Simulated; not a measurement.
# Ewald energy and pressure of the ion charges in fcc silver from the ion-sphere model

## What is wanted

The output of a plane-wave calculation on silver lists an Ewald energy of thousands of electronvolts an atom, far beyond any energy of bonding. This memo estimates that term and its pressure by hand. The estimate checks that the code has used the intended ionic charge and atomic volume, and it shows why the term can't be read as a property of the metal.

## The model

In a periodic crystal the ion-ion, ion-electron and electron-electron energies each diverge at zero wave vector, $G=0$. For a neutral cell the divergences cancel, so the code drops them from all three. What is left of the ion-ion part is the energy of point charges $Ze$ in a uniform background of opposite charge. The background is a bookkeeping device: the real valence electrons of silver are far from uniform, and their actual distribution enters through the other terms.

The one approximation is to replace the Wigner-Seitz cell by a sphere of the same volume,

$$\frac{4\pi}{3}r_s^3=V_a .$$

Each sphere holds one ion and the background that neutralises it. It has no field outside, so the spheres don't interact, and the energy an atom is that of a single sphere. With $n=3Z/(4\pi r_s^3)$ the number density of background charges, the attraction between ion and background is

$$E_1=-\frac{Ze^2}{4\pi\varepsilon_0}\int_0^{r_s}\frac{n}{r}\,4\pi r^2\,dr=-\frac{3}{2}\,\frac{Z^2e^2}{4\pi\varepsilon_0 r_s}.$$

Building up the background shell by shell, with $q(r)=Zr^3/r_s^3$ already in place, gives its self-energy:

$$E_2=\frac{e^2}{4\pi\varepsilon_0}\int_0^{r_s}\frac{q(r)}{r}\,\frac{dq}{dr}\,dr=\frac{3}{5}\,\frac{Z^2e^2}{4\pi\varepsilon_0 r_s}.$$

The sum is

$$E=-\frac{9}{10}\,\frac{Z^2e^2}{4\pi\varepsilon_0 r_s}.$$

Since $r_s\propto V_a^{1/3}$, the energy goes as $V_a^{-1/3}$, and

$$P=-\frac{dE}{dV_a}=\frac{E}{3V_a}.$$

## Inputs

| quantity | symbol | value | unit | origin |
| --- | --- | --- | --- | --- |
| volume an atom | $V_a$ | 17.293 | Å³ | computed [1] |
| valence charge of the Ag pseudo-ion | $Z$ | 19 | e | property of the data set used in the run |

[1] Computed: unnamed code, plane-wave PAW DFT, r2SCAN; relaxation of a reference phase for chemical potentials.

Constants: $e^2/4\pi\varepsilon_0$ = 14.4 eV Å; 160.22 GPa per eV/Å³.

The volume comes from a relaxation whose starting structure was taken from the Crystallography Open Database.

The runs behind the computed values (settings):

| task | program | k mesh | cutoff | occupations | volume an atom (Å³) |
| --- | --- | --- | --- | --- | --- |
| relaxation | unnamed code | 16×16×16 | 500 eV | fermi-dirac 0.05 eV | 17.293 |

## Working

The radius of the sphere is

$$r_s=\left(\frac{3\times17.293\ \text{Å}^3}{4\pi}\right)^{1/3}=1.6042\ \text{Å}.$$

The attraction of the ion to its background is

$$E_1=-\frac{1.5\times19^2\times14.400\ \text{eV Å}}{1.6042\ \text{Å}}=-4860.7\ \text{eV},$$

and the self-energy of the background is

$$E_2=\frac{0.6\times19^2\times14.400\ \text{eV Å}}{1.6042\ \text{Å}}=1944.3\ \text{eV}.$$

Together they give

$$E=-4860.7\ \text{eV}+1944.3\ \text{eV}=-2916.4\ \text{eV}.$$

The pressure follows from the energy density, with $1\ \text{eV/Å}^3=160.22\ \text{GPa}$:

$$P=\frac{-2916.4\ \text{eV}}{3\times17.293\ \text{Å}^3}\times160.22\ \frac{\text{GPa}}{\text{eV/Å}^3}=-9007\ \text{GPa}.$$

The negative sign means that this term alone pulls the crystal together.

## How good the estimate is

| quantity | model | reference value | unit | model less reference |
| --- | --- | --- | --- | --- |
| electrostatic energy an atom, against the Ewald sum of the run | −2916.4 | −2903.0 (a) | eV | −13 (−0.5 %) |

(a) Full calculation, as in [1].

The reference is the Ewald sum for the same charge and the same volume. It is a property of the lattice of point charges, and neither the density functional nor the plane-wave cutoff enters it except through the volume. The comparison therefore tests only the replacement of the cell by a sphere.

The estimate is too low by 13 eV, and the sign is no accident. The ion-sphere energy is a lower bound, due to Lieb and Narnhofer, for equal point charges in a uniform background. The miss is small because the face-centred cubic cell is nearly spherical. Reshaping the sphere into that cell moves only background near the surface, where the field of the neutral sphere goes to zero.

The lattice sum also scales as $V_a^{-1/3}$ when the crystal is expanded uniformly, so the pressure carries the same relative error as the energy.

## What the number can be used for

The answer is about −2.9 keV an atom and −9 TPa, each good to half a per cent for this charge and volume. Neither can be measured. The energy goes as $Z^2$: a data set that treated only the 4d and 5s electrons as valence, 11 in place of 19, would give about a third of it for the same metal. Only the sum with the Hartree and ion-electron terms is free of the convention for $G=0$.

The same holds for the pressure. Most of the valence electrons sit close to their ion and largely screen it, so the Hartree and ion-electron terms cancel most of the inward pull. The kinetic and exchange-correlation energies together balance the rest in the relaxed crystal.

The model can't be used to compare crystal structures, because it gives the same energy to all of them at equal volume. Its error of 13 eV is also far larger than the differences between structures of a metal, which are roughly hundredths to tenths of an electronvolt an atom. The exact Ewald sum removes this error and needs only the cell, the positions and the charges. A physical pressure needs the full stress, with every energy term included.

## Rule of thumb

For a close-packed elemental crystal, the Ewald energy an atom is $-0.9\,Z^2e^2/(4\pi\varepsilon_0 r_s)$ to about half a per cent, and its pressure is a third of the energy density. One unit of $Z$ shifts the silver value by about a tenth, so a wrong valence charge shows at once. In open lattices, whose cells are far from spherical, the estimate falls further below the true sum. Compounds, with unequal charges, lie outside this one-sphere formula.

The run (cell relaxation, r2SCAN, Ag, 1 atom, k-mesh 16×16×16, cutoff 500 eV) took 26 s on 1 thread of Arm Neoverse V2, shared host.
